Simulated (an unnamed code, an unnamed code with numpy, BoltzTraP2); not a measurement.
# Band extrema and thermoelectric coefficients of NaCoO2, part 3 of 4

Aim: where do the bands of NaCoO2 have their extrema, how heavy are electrons and holes, and what Seebeck coefficient follows?

unnamed code; DFT PBEsol, scalar-relativistic, plane waves, PAW.

So far, gap on the ground-state mesh (eV): step 2 (a first look on a coarse mesh) 0.639; step 3 (rough relaxation) 0.910; step 4 (relaxation) 0.831; step 5 (tighter thresholds) 0.831. The relaxed cell has a = 2.873, c = 15.774 Å (conventional setting).

## Step 6: Band mesh and path

A mesh of 18×18×18 points at fixed density shows where the extrema lie and feeds the interpolation.

Contents of input.yaml:

```yaml
crystal:
  lattice:
    - [1.4363629891, 0.8292845584, 5.2580791453]
    - [-1.4363629891, 0.8292845584, 5.2580791453]
    - [0.0, -1.6585691169, 5.2580791453]
  atoms:
    - { symbol: Na, position: [0.8303788645, 0.8303788645, 0.8303788645] }
    - { symbol: Co, position: [0.000879963, 0.000879963, 0.000879963] }
    - { symbol: O, position: [0.605488323, 0.605488323, 0.605488323] }
    - { symbol: O, position: [0.3956088495, 0.3956088495, 0.3956088495] }
kpoints:
  mp_grid: { grid: [12, 12, 12] }
  band_path:
    path:
      - [[0.0, 0.0, 0.0], [-0.5, -0.5, -0.5], [-0.5, -0.18324961, -0.81675039]]
      - [[-0.18324961, 0.18324961, -0.5], [0.0, 0.0, -0.5], [0.0, 0.0, 0.0], [0.0, 0.34162481, -0.34162481]]
      - [[-0.34162481, 0.0, -0.65837519], [-0.5, 0.0, -0.5], [0.0, 0.0, 0.0]]
    npoints: 8
hamiltonian:
  xc: pbesol
scf:
  occupations: { method: gaussian, width: 0.01 }
  n_extra_bands: 10
output:
  eigenvalues: true
  boltztrap: { nscf_kmesh: [18, 18, 18] }
checkpoint:
  read: start.run
  write: ck
  compress: false
  write_wavefunctions: false
  write_every: 100000
```

On the command line:

```sh
dft run input.yaml --threads 2 --pin off --max-ram 5120MiB --backend cpu --events-out ev --progress --plain --runs-dir out
```

Numbers of over 12 decimals in the logs are rounded to 6 here.

The log of the run:

```text
Warning: checkpoint.read: basis.xc_grid differs: saved 2, current 1 (points along each axis for each point of the dense box; where the key is left out runs that use forces, runs that use the stress, dielectric runs by a finite field, finite-displacement phonons, runs of phonons.displacement_patterns under a GGA or a meta-GGA, phonons by method: dfpt, dielectric runs by the response, runs on support functions, runs on [...]
Warning: checkpoint.read: basis.fft_grid_basis: the saved state records [[1, -1, 0], [0, 1, 0], [0, -1, 1]]; without it this run's FFT boxes would lie on [[1, 0, -1], [0, 1, -1], [0, 0, 1]]; this run lays them on the saved basis, on which the saved density and orbitals are stored
[...]
Crystal: 4 atoms, lattice volume = 37.579 Å³
Basis set: ecut = 420 eV, 743 PW (Γ), FFT grids on a1−a2, a2, −a2+a3
Bands: 29, of which v1, the nominal top of the filled ones, is band 19 counted from 1 (18 counted from 0)
Symmetry: 6 space group operations
[...]
k-points: 189 of 1728 (time reversal used)
[...]
SCF iter   2: F=-7690.763439 eV  HF=-7690.763439 eV  |F-HF|=4.64e-11  |Δ(HF+E_count)|=   2.24e-8  Δρ=9.97e-7  dr2=2.67e-10  ethr=1.12e-12  ⟨swp⟩=4.7  Hψ=17013  notcnv=0
SCF 1 converged in 2 iterations: F = -7690.763439 eV  dr2 = 2.67e-10
[...]
NSCF: frozen V_eff on 59 k-points
[...]
SCF converged after 2 iterations
Free energy (F): -7690.763439 eV
[...]
Internal energy: -7690.763439 eV  (E = F + TS)
E sigma→0 (E₀):  -7690.763439 eV
Fermi energy:    11.447032 eV
[...]
--- Band table (eV; the first three rows and the last of 189) ---
  k-point 0: bands = [... 15 lower, 8.6772, 9.7984, 9.7984, 10.7159, 13.0815, 13.0815, 14.3200, 19.0930, ... 6 higher]
  k-point 1: bands = [... 15 lower, 8.4974, 9.9411, 10.0102, 10.7483, 12.8752, 13.0295, 14.6178, 19.4190, ... 6 higher]
  k-point 2: bands = [... 15 lower, 8.6624, 10.0565, 10.3368, 10.8040, 12.4666, 12.9176, 15.3170, 20.1843, ... 6 higher]
  k-point 188: bands = [... 15 lower, 8.7043, 9.7969, 9.7969, 10.9450, 13.0531, 13.0531, 15.8841, 17.8534, ... 6 higher]
```

The job ended after 18 s (2 threads of Intel Xeon Platinum 8488C (Sapphire Rapids), shared host; peak memory 0.58 GiB; 36 s of CPU time).

Numbers from this step:

| Property | Result |
| --- | --- |
| gap on the ground-state mesh | 0.8309 eV |

Electronic bands along the path, in eV, zero at the Fermi level of the run; v1 is the highest filled band, c1 the lowest empty one:

```tsv
point	v4	v3	v2	v1	c1	c2	c3
Γ	-2.77	-1.65	-1.65	-0.73	1.63	1.63	2.87
halfway	-2.76	-1.65	-1.65	-0.59	1.62	1.62	3.53
T	-2.74	-1.65	-1.65	-0.50	1.61	1.61	4.44
halfway	-3.30	-1.22	-0.91	-0.57	0.63	1.15	5.44
H2	-4.55	-1.42	-0.72	-0.71	0.95	1.01	6.94
jump to H0	-4.55	-1.42	-0.72	-0.71	0.95	1.01	6.94
halfway	-4.23	-1.40	-0.95	-0.68	1.06	1.14	6.69
L	-4.15	-1.57	-1.07	-0.78	1.22	1.51	6.18
halfway	-2.89	-1.37	-0.93	-0.64	0.81	1.40	4.66
Γ	-2.77	-1.65	-1.65	-0.73	1.63	1.63	2.87
halfway	-2.95	-1.25	-0.75	-0.72	0.93	0.98	5.28
S0	-4.52	-1.42	-0.73	-0.69	0.94	1.02	6.98
jump to S2	-4.52	-1.42	-0.73	-0.69	0.94	1.02	6.98
halfway	-4.00	-1.42	-0.94	-0.74	1.03	1.21	6.65
F	-3.85	-1.61	-1.07	-0.79	1.03	1.52	6.45
halfway	-2.91	-1.41	-0.93	-0.54	0.53	1.41	5.04
Γ	-2.77	-1.65	-1.65	-0.73	1.63	1.63	2.87
```

The electronic bands as a text plot (rows in eV, shown from -5.5 to 2.9 only; labels by their first letter):

```
    2.7 |                             ++                        +
    2.3 |
    2.0 |
    1.6 |++++++              ++     +++++             +++     +++
    1.3 |     +++++       +++++++++++   ++++        ++   ++++++
    0.9 |      ++  ++++++++    +++++      +++++++++++++++
    0.6 |        ++                                      +++++
    0.2 |
   -0.1 |
   -0.5 |  ********                            **         ****
   -0.8 |**       ******************************************* ***
   -1.2 |      ********    ****    **    *******     *****   **
   -1.5 |********      *******************      *****************
   -1.9 |
   -2.2 |
   -2.6 |                                 **
   -2.9 |******                   ********  *              ******
   -3.3 |*    *****              *  **  *    **           *   **
   -3.6 | *    **  *           **  *     *              **   *
   -4.0 |  *   ***  **        *  ** *    ***   *    ****  *** *
   -4.3 |   ***   *   *  ********           *   * **  ****
   -4.7 |        * *  ******       *         ** ******       *
   -5.0 |         ******** ****           **   ****** **
   -5.4 |                 *    ****         ****     *  *****
         Γ   T        H|H    L         Γ         S|S   F        Γ
```

On this path the gap is indirect, 0.95 eV, with the valence top between T and H2 and the conduction bottom between F and Γ. The least direct gap is 1.06 eV.

## Step 7: Locating the extrema

An extremum need not lie on a mesh point. Small steps around each candidate give slope and curvature, and a Newton step moves towards the true extremum.

input.yaml, the sections that differ from step 6:

```yaml
kpoints:
  mp_grid: { grid: [12, 12, 12] }
output:
  eigenvalues: true
  eigenstates:
    kpoints:
      - [0.166666667, 0.444444444, 0.444444444]
      - [0.182902411, 0.4282087, 0.444444444]
      - [0.176040378, 0.453818156, 0.425697022]
      - [0.226100687, 0.503878465, 0.503878465]
      - [0.184775286, 0.439592254, 0.431188015]
      - [0.171518857, 0.426335825, 0.457700874]
      - [0.22017327, 0.474990239, 0.486470643]
      - [0.136120872, 0.390937841, 0.402418245]
      [... 49 more points cut here ...]
# crystal, hamiltonian, scf, checkpoint: as in step 6
```

The log of the run:

```text
[...]
Crystal: 4 atoms, lattice volume = 37.579 Å³
Basis set: ecut = 420 eV, 743 PW (Γ), FFT grids on a1−a2, a2, −a2+a3
Bands: 29, of which v1, the nominal top of the filled ones, is band 19 counted from 1 (18 counted from 0)
Symmetry: 6 space group operations
[...]
k-points: 189 of 1728 (time reversal used)
[...]
SCF iter   2: F=-7690.763439 eV  HF=-7690.763439 eV  |F-HF|=4.64e-11  |Δ(HF+E_count)|=   2.24e-8  Δρ=9.97e-7  dr2=2.67e-10  ethr=1.12e-12  ⟨swp⟩=4.7  Hψ=17013  notcnv=0
SCF 1 converged in 2 iterations: F = -7690.763439 eV  dr2 = 2.67e-10
[...]
SCF converged after 2 iterations
Free energy (F): -7690.763439 eV
[...]
Internal energy: -7690.763439 eV  (E = F + TS)
E sigma→0 (E₀):  -7690.763439 eV
Fermi energy:    11.447032 eV
[...]
--- Band table (eV; the first three rows and the last of 189) ---
  k-point 0: bands = [... 15 lower, 8.6772, 9.7984, 9.7984, 10.7159, 13.0815, 13.0815, 14.3200, 19.0930, ... 6 higher]
  k-point 1: bands = [... 15 lower, 8.4974, 9.9411, 10.0102, 10.7483, 12.8752, 13.0295, 14.6178, 19.4190, ... 6 higher]
  k-point 2: bands = [... 15 lower, 8.6624, 10.0565, 10.3368, 10.8040, 12.4666, 12.9176, 15.3170, 20.1843, ... 6 higher]
  k-point 188: bands = [... 15 lower, 8.7043, 9.7969, 9.7969, 10.9450, 13.0531, 13.0531, 15.8841, 17.8534, ... 6 higher]
```

Wall time 6 s (2 threads); peak memory 0.53 GiB; 12 s of CPU time.

## Step 8: Search between mesh points

input.yaml, the sections that differ from step 7:

```yaml
output:
  eigenvalues: true
  eigenstates:
    kpoints:
      - [0.157035839, 0.419107623, 0.419107623]
      - [0.162447754, 0.413695708, 0.419107623]
      - [0.16016041, 0.422232193, 0.412858482]
      - [0.17684718, 0.438918963, 0.438918963]
      - [0.163072046, 0.417490226, 0.414688813]
      - [0.158653236, 0.413071416, 0.423526432]
      - [0.174871374, 0.429289554, 0.433116356]
      - [0.146853908, 0.401272088, 0.405098889]
      [... 49 more points cut here ...]
# crystal, kpoints, hamiltonian, scf, checkpoint: as in step 7
```

The log of the run:

```text
[...]
Crystal: 4 atoms, lattice volume = 37.579 Å³
Basis set: ecut = 420 eV, 743 PW (Γ), FFT grids on a1−a2, a2, −a2+a3
Bands: 29, of which v1, the nominal top of the filled ones, is band 19 counted from 1 (18 counted from 0)
Symmetry: 6 space group operations
[...]
k-points: 189 of 1728 (time reversal used)
[...]
--- Band table (eV; the first three rows and the last of 189) ---
  k-point 0: bands = [... 15 lower, 8.6772, 9.7984, 9.7984, 10.7159, 13.0815, 13.0815, 14.3200, 19.0930, ... 6 higher]
  k-point 1: bands = [... 15 lower, 8.4974, 9.9411, 10.0102, 10.7483, 12.8752, 13.0295, 14.6178, 19.4190, ... 6 higher]
  k-point 2: bands = [... 15 lower, 8.6624, 10.0565, 10.3368, 10.8040, 12.4666, 12.9176, 15.3170, 20.1843, ... 6 higher]
  k-point 188: bands = [... 15 lower, 8.7043, 9.7969, 9.7969, 10.9450, 13.0531, 13.0531, 15.8841, 17.8534, ... 6 higher]
[key lines of the parts left out:]
SCF converged after 2 iterations
Free energy (F): -7690.763439 eV
Fermi energy:    11.447032 eV
```

Elapsed: 6.1 s, on 2 threads; peak memory 0.51 GiB.

## Step 9: Effective masses

Central differences along 13 directions give the curvature at each extremum. Two step lengths are used, which the caption names.

input.yaml, the sections that differ from step 8:

```yaml
output:
  eigenvalues: true
  eigenstates:
    kpoints:
      - [0.156376136, 0.418988097, 0.418988097]
      - [0.15820497, 0.417159263, 0.418988097]
      - [0.157432014, 0.420043975, 0.416876341]
      - [0.16307093, 0.425682891, 0.425682891]
      - [0.158415935, 0.418441534, 0.41749486]
      - [0.156922698, 0.416948298, 0.420481334]
      - [0.162403251, 0.42242885, 0.423722032]
      - [0.152935382, 0.412960982, 0.414254163]
      [... 151 more points cut here ...]
# crystal, kpoints, hamiltonian, scf, checkpoint: as in step 8
```

The log of the run:

```text
[...]
Crystal: 4 atoms, lattice volume = 37.579 Å³
Basis set: ecut = 420 eV, 743 PW (Γ), FFT grids on a1−a2, a2, −a2+a3
Bands: 29, of which v1, the nominal top of the filled ones, is band 19 counted from 1 (18 counted from 0)
Symmetry: 6 space group operations
[...]
k-points: 189 of 1728 (time reversal used)
[...]
SCF iter   2: F=-7690.763439 eV  HF=-7690.763439 eV  |F-HF|=4.64e-11  |Δ(HF+E_count)|=   2.24e-8  Δρ=9.97e-7  dr2=2.67e-10  ethr=1.12e-12  ⟨swp⟩=4.7  Hψ=17013  notcnv=0
SCF 1 converged in 2 iterations: F = -7690.763439 eV  dr2 = 2.67e-10
[...]
SCF converged after 2 iterations
Free energy (F): -7690.763439 eV
[...]
Internal energy: -7690.763439 eV  (E = F + TS)
E sigma→0 (E₀):  -7690.763439 eV
Fermi energy:    11.447032 eV
[...]
--- Band table (eV; the first three rows and the last of 189) ---
  k-point 0: bands = [... 15 lower, 8.6772, 9.7984, 9.7984, 10.7159, 13.0815, 13.0815, 14.3200, 19.0930, ... 6 higher]
  k-point 1: bands = [... 15 lower, 8.4974, 9.9411, 10.0102, 10.7483, 12.8752, 13.0295, 14.6178, 19.4190, ... 6 higher]
  k-point 2: bands = [... 15 lower, 8.6624, 10.0565, 10.3368, 10.8040, 12.4666, 12.9176, 15.3170, 20.1843, ... 6 higher]
  k-point 188: bands = [... 15 lower, 8.7043, 9.7969, 9.7969, 10.9450, 13.0531, 13.0531, 15.8841, 17.8534, ... 6 higher]
```

It took 8.9 s on 2 threads; peak memory 0.54 GiB; 18 s of CPU time.

Numbers from this step:

```
gap                             : 0.8247 eV
least direct gap at the extrema : 0.9031 eV
```

Principal masses from central differences at 0.008 and 0.03 1/Å; none where several bands meet, where no mass tensor could be fitted or where the gap at the point is too small for a parabola. Band extrema:

```tsv
band	point	k1	k2	k3	valleys in the zone	degeneracy	E - E_VBM (eV)	direct gap there (eV)	m1 (m_e)	m2 (m_e)	m3 (m_e)	DOS mass of one valley (m_e)	conductivity mass (m_e)	non-parabolicity (1/eV)
conduction	(0.16,0.42,0.42)	0.1564	0.419	0.419	6	1	0.8247	0.9031	0.639	1.28	1.46	1.06	0.99	-
valence	(0.34,0.51,0.51)	0.3436	-0.492	-0.492	6	1	0	1.196	2.12	4.48	27.6	6.4	4.11	-
valence	(0,0.26,-0.26)	0	0.2625	-0.2625	6	1	-0.1766	1.45	2.34	4.4	6.57	4.08	3.72	-
```

Cartesian directions of the cell. Directional masses, by row:

```tsv
band	point	branch from the edge	offset from the edge (eV)	m along 100 (m_e)	m along 010 (m_e)	m along 001 (m_e)	m along 110 (m_e)	m along 101 (m_e)	m along 011 (m_e)	m along 111 (m_e)
conduction	(0.16,0.42,0.42)	1	0	0.75	1.11	1.26	0.67	1.03	1.26	0.858
valence	(0.34,0.51,0.51)	1	0	3.36	8.21	3.2	2.76	4.99	6.44	4.24
valence	(0,0.26,-0.26)	1	0	2.67	3.66	6.56	2.44	4.08	4.97	3.3
```

The refined gap is 0.825 eV, 6 meV under the value on the ground-state mesh, which misses an extremum.

## Step 10: Transport from the interpolated bands

Boltzmann transport with one relaxation time: doping only moves the chemical potential, and τ drops out of the Seebeck and Hall coefficients.

This step: DFT PBEsol, scalar-relativistic, plane waves, PAW (unnamed code with numpy post-processing).

This step gave:

```yaml
hole_density_of_states_mass_at_300_k: 13.7 m_e, all valleys
electron_density_of_states_mass_at_300_k: 3.7 m_e, all valleys; rough where light
gap_used: 0.8247 eV
```

Rigid bands, constant relaxation time; rows that the mesh does not resolve are left out; y agrees with x. Transport, by row, the first 40 of 48 rows:

```tsv
T (K)	doping (cm^-3, + holes)	mu - E_VBM (eV)	S x (uV/K)	S z (uV/K)	sigma/tau x (1/(Ω m s))	sigma/tau z (1/(Ω m s))	kappa_e/tau x (W/(m K s))	kappa_e/tau z (W/(m K s))	S² sigma/tau x (W/(m K² s))	S² sigma/tau z (W/(m K² s))	R_H, B along z (cm³/C)	Lorenz number (1e-8 V²/K²)	conductivity mass (m_e)	minority/majority carriers	mean S with tau ~ 1/DOS (uV/K)
300	-1.00e21	0.9113	-105.4	-103.1	2.61e19	1.76e19	1.64e14	1.10e14	2.90e11	1.87e11	-0.00517	2.09	1.21	6.30e-16	-61.3
300	-3.00e20	0.852	-183.9	-181.4	8.32e18	5.70e18	4.85e13	3.28e13	2.82e11	1.88e11	-0.0175	1.93	1.13	2.10e-14	-135
300	-1.00e20	0.8144	-269.9	-267.4	2.82e18	1.95e18	1.58e13	1.07e13	2.06e11	1.39e11	-0.0525	1.86	1.11	2.70e-13	-218.3
300	-3.00e19	0.78	-370.4	-367.9	8.53e17	5.89e17	4.70e12	3.19e12	1.17e11	7.97e10	-0.175	1.83	1.11	3.40e-12	-317.6
300	-1.00e19	0.7506	-464.1	-461.6	2.85e17	1.97e17	1.56e12	1.06e12	6.14e10	4.19e10	-0.526	1.82	1.1	3.10e-11	-410.9
300	-3.00e18	0.7192	-567.5	-565	8.55e16	5.91e16	4.69e11	3.18e11	2.75e10	1.89e10	-1.75	1.82	1.1	3.50e-10	-514.2
300	-1.00e18	0.6907	-662.1	-659.6	2.85e16	1.97e16	1.56e11	1.06e11	1.25e10	8.57e9	-5.26	1.82	1.1	3.20e-9	-608.7
300	-1.00e17	0.6311	-860.5	-858	2.85e15	1.97e15	1.56e10	1.06e10	2.11e9	1.45e9	-52.6	1.82	1.1	3.20e-7	-807.1
300	1.00e17	0.2445	986.1	983.7	5.32e14	7.98e14	2.38e9	3.08e9	5.18e8	7.72e8	30.4	1.4	4.54	3.20e-7	972.4
300	1.00e18	0.1849	787.7	785.2	5.32e15	7.98e15	2.38e10	3.08e10	3.30e9	4.92e9	3.04	1.4	4.54	3.20e-9	774
300	3.00e18	0.1565	693	690.6	1.60e16	2.39e16	7.13e10	9.23e10	7.67e9	1.14e10	1.01	1.4	4.54	3.50e-10	679.4
300	1.00e19	0.1253	589.3	586.8	5.32e16	7.98e16	2.38e11	3.08e11	1.85e10	2.75e10	0.304	1.4	4.54	3.20e-11	575.6
300	3.00e19	0.0967	494.6	492.1	1.60e17	2.39e17	7.14e11	9.25e11	3.90e10	5.80e10	0.102	1.4	4.54	3.50e-12	481
300	1.00e20	0.0649	391	388.4	5.31e17	7.96e17	2.39e12	3.10e12	8.12e10	1.20e11	0.0308	1.41	4.55	3.10e-13	377.2
300	3.00e20	0.0346	296.7	293.7	1.58e18	2.38e18	7.30e12	9.39e12	1.39e11	2.05e11	0.0105	1.44	4.58	3.20e-14	282.7
300	1.00e21	-0.0034	194.8	190.1	5.17e18	7.76e18	2.57e13	3.24e13	1.96e11	2.81e11	0.0034	1.54	4.67	2.20e-15	179.7
600	-1.00e21	0.881	-176.7	-172.1	2.34e19	1.55e19	2.52e14	1.57e14	7.29e11	4.60e11	-0.005	1.77	1.36	1.20e-7	-118.1
600	-3.00e20	0.8005	-270	-265.7	7.37e18	4.95e18	7.69e13	4.87e13	5.37e11	3.49e11	-0.017	1.71	1.29	1.90e-6	-209.7
600	-1.00e20	0.7381	-361.4	-357.1	2.49e18	1.68e18	2.57e13	1.64e13	3.26e11	2.14e11	-0.0514	1.69	1.27	1.90e-5	-300.5
600	-3.00e19	0.6738	-463.9	-459.5	7.52e17	5.07e17	7.77e12	4.99e12	1.62e11	1.07e11	-0.172	1.7	1.26	2.20e-4	-402.8
600	-1.00e19	0.6166	-557.5	-552.6	2.52e17	1.70e17	2.75e12	1.86e12	7.82e10	5.18e10	-0.514	1.82	1.26	0.002	-496.7
600	-3.00e18	0.5551	-653.3	-642.6	7.73e16	5.23e16	1.34e12	1.21e12	3.30e10	2.16e10	-1.67	3.14	1.25	0.021	-596.7
600	-1.00e18	0.5053	-697.5	-652.2	3.02e16	2.09e16	1.72e12	1.97e12	1.47e10	8.87e9	-4.17	11.1	-	0.15	-667.4
600	-1.00e17	0.4612	-592	-423.4	1.44e16	1.09e16	3.11e12	3.50e12	5.03e9	1.95e9	-7.71	40.9	-	0.8	-679
600	1.00e17	0.4496	-508.2	-291.8	1.23e16	9.82e15	3.59e12	3.86e12	3.18e9	8.36e8	-8.3	53.4	-	0.8	-658.3
600	1.00e18	0.4055	71.4	328.8	9.65e15	1.01e16	4.51e12	3.74e12	49200000	1.09e9	-4.92	72.4	-	0.15	-361.8
600	3.00e18	0.3557	584.7	643.8	1.57e16	2.00e16	2.85e12	1.96e12	5.37e9	8.28e9	0.158	24.9	5.04	0.021	296
600	1.00e19	0.2944	646.3	627.3	4.65e16	6.20e16	1.33e12	9.12e11	1.94e10	2.44e10	0.348	3.84	5.46	0.002	572.1
600	3.00e19	0.2375	568.6	541.1	1.38e17	1.85e17	1.53e12	1.13e12	4.46e10	5.41e10	0.127	1.52	5.51	2.20e-4	524.2
600	1.00e20	0.1748	466.9	438.3	4.58e17	6.13e17	4.17e12	3.17e12	1.00e11	1.18e11	0.0387	1.25	5.52	2.00e-5	425.9
600	3.00e20	0.1165	372.9	343.5	1.37e18	1.82e18	1.23e13	9.31e12	1.90e11	2.15e11	0.013	1.24	5.56	2.10e-6	331.5
600	1.00e21	0.049	271	239.2	4.49e18	5.89e18	4.11e13	3.06e13	3.30e11	3.37e11	0.004	1.26	5.69	1.70e-7	227.2
900	-1.00e21	0.8311	-224.6	-213.6	2.01e19	1.30e19	2.87e14	1.51e14	1.02e12	5.93e11	-0.00484	1.51	1.59	1.20e-4	-160.7
900	-3.00e20	0.7251	-322.3	-312.1	6.32e18	4.12e18	9.08e13	5.01e13	6.57e11	4.01e11	-0.0165	1.54	1.52	0.0016	-258.1
900	-1.00e20	0.6371	-411.3	-399.4	2.17e18	1.42e18	3.83e13	2.48e13	3.66e11	2.26e11	-0.049	1.96	1.49	0.014	-348.8
900	-3.00e19	0.5519	-478.6	-451.3	7.52e17	5.00e17	3.48e13	3.03e13	1.72e11	1.02e11	-0.139	5.54	-	0.13	-433
900	-1.00e19	0.5026	-465.6	-402.1	4.23e17	2.91e17	4.93e13	4.57e13	9.17e10	4.71e10	-0.232	14.1	-	0.45	-464
900	-3.00e18	0.4813	-427.7	-337.5	3.39e17	2.41e17	5.90e13	5.39e13	6.21e10	2.75e10	-0.272	20.8	-	0.78	-464.9
900	-1.00e18	0.475	-410.9	-311.9	3.20e17	2.30e17	6.20e13	5.63e13	5.40e10	2.24e10	-0.281	23	-	0.92	-462.7
900	-1.00e17	0.4722	-402.4	-299.3	3.12e17	2.26e17	6.34e13	5.73e13	5.04e10	2.02e10	-0.285	24.1	-	0.99	-461.3
```

Mean of the diagonal. The Seebeck coefficient by p-type doping:

```tsv
p-type doping (cm^-3)	300 K (μV/K)	600 K (μV/K)	900 K (μV/K)
1.0e17	985	-436	-366
1.0e18	787	157	-355
3.0e18	692	604	-329
1.0e19	588	640	-220
3.0e19	494	559	107
1.0e20	390	457	412
3.0e20	296	363	393
1.0e21	193	260	299
```

The density of states has structure finer than the step of the table below, so its rows give means over 0.1 eV, whole bins alone (the curve runs from -1.5 to 2.32 eV). Peaks (eV: height): -0.98: 11.9, -0.54: 10.7, -0.50: 10.8, -0.28: 10.8, 1.52: 7.72, 1.82: 6.1.

Table of density of states by energy, zero at the valence-band maximum; means over each step:

```tsv
energy (eV)	density of states (states/eV/cell)
-1.4	0
-1.3	0.00485
-1.2	0.880
-1.1	2.91
-1.0	7.82
-0.9	6.54
-0.8	3.53
-0.7	1.23
-0.6	6.14
-0.5	8.26
-0.4	3.95
-0.3	9.18
-0.2	6.30
-0.1	2.29
0.0	0.947
0.1	0
0.2	0
0.3	0
0.4	0
0.5	0
0.6	0
0.7	0
0.8	0.0528
0.9	0.539
1.0	1.13
1.1	1.70
1.2	2.45
1.3	4.84
1.4	5.59
1.5	7.10
1.6	4.18
1.7	3.30
1.8	4.85
1.9	3.27
2.0	0.987
2.1	0.0224
2.2	0
```

The hot, lightly doped rows show conduction by both carriers. Its onset is set by the gap, which a semilocal level does not get right.

Settings: bands on 18×18×18 points, 3236 star functions (5 a point), sums on 120×120×120; no shift of the gap.

The thermal density-of-states mass of electrons, 3.7 mₑ, agrees with 3.5 mₑ from the curvature and the valley count.

(Continued in part 4 of 4.)

[Launcher and loader lines and one remark on files are left out of these logs.]

[Logs are printed without paths, hosts, clocks, repeated set-up lines and the standing remarks that a program may print on its own settings, such as how far it seeks lower states.]

[Hosts, paths, dates, database ids (printed as entryN), source tags and the programs' standing remarks are cut or masked in the printed files.]
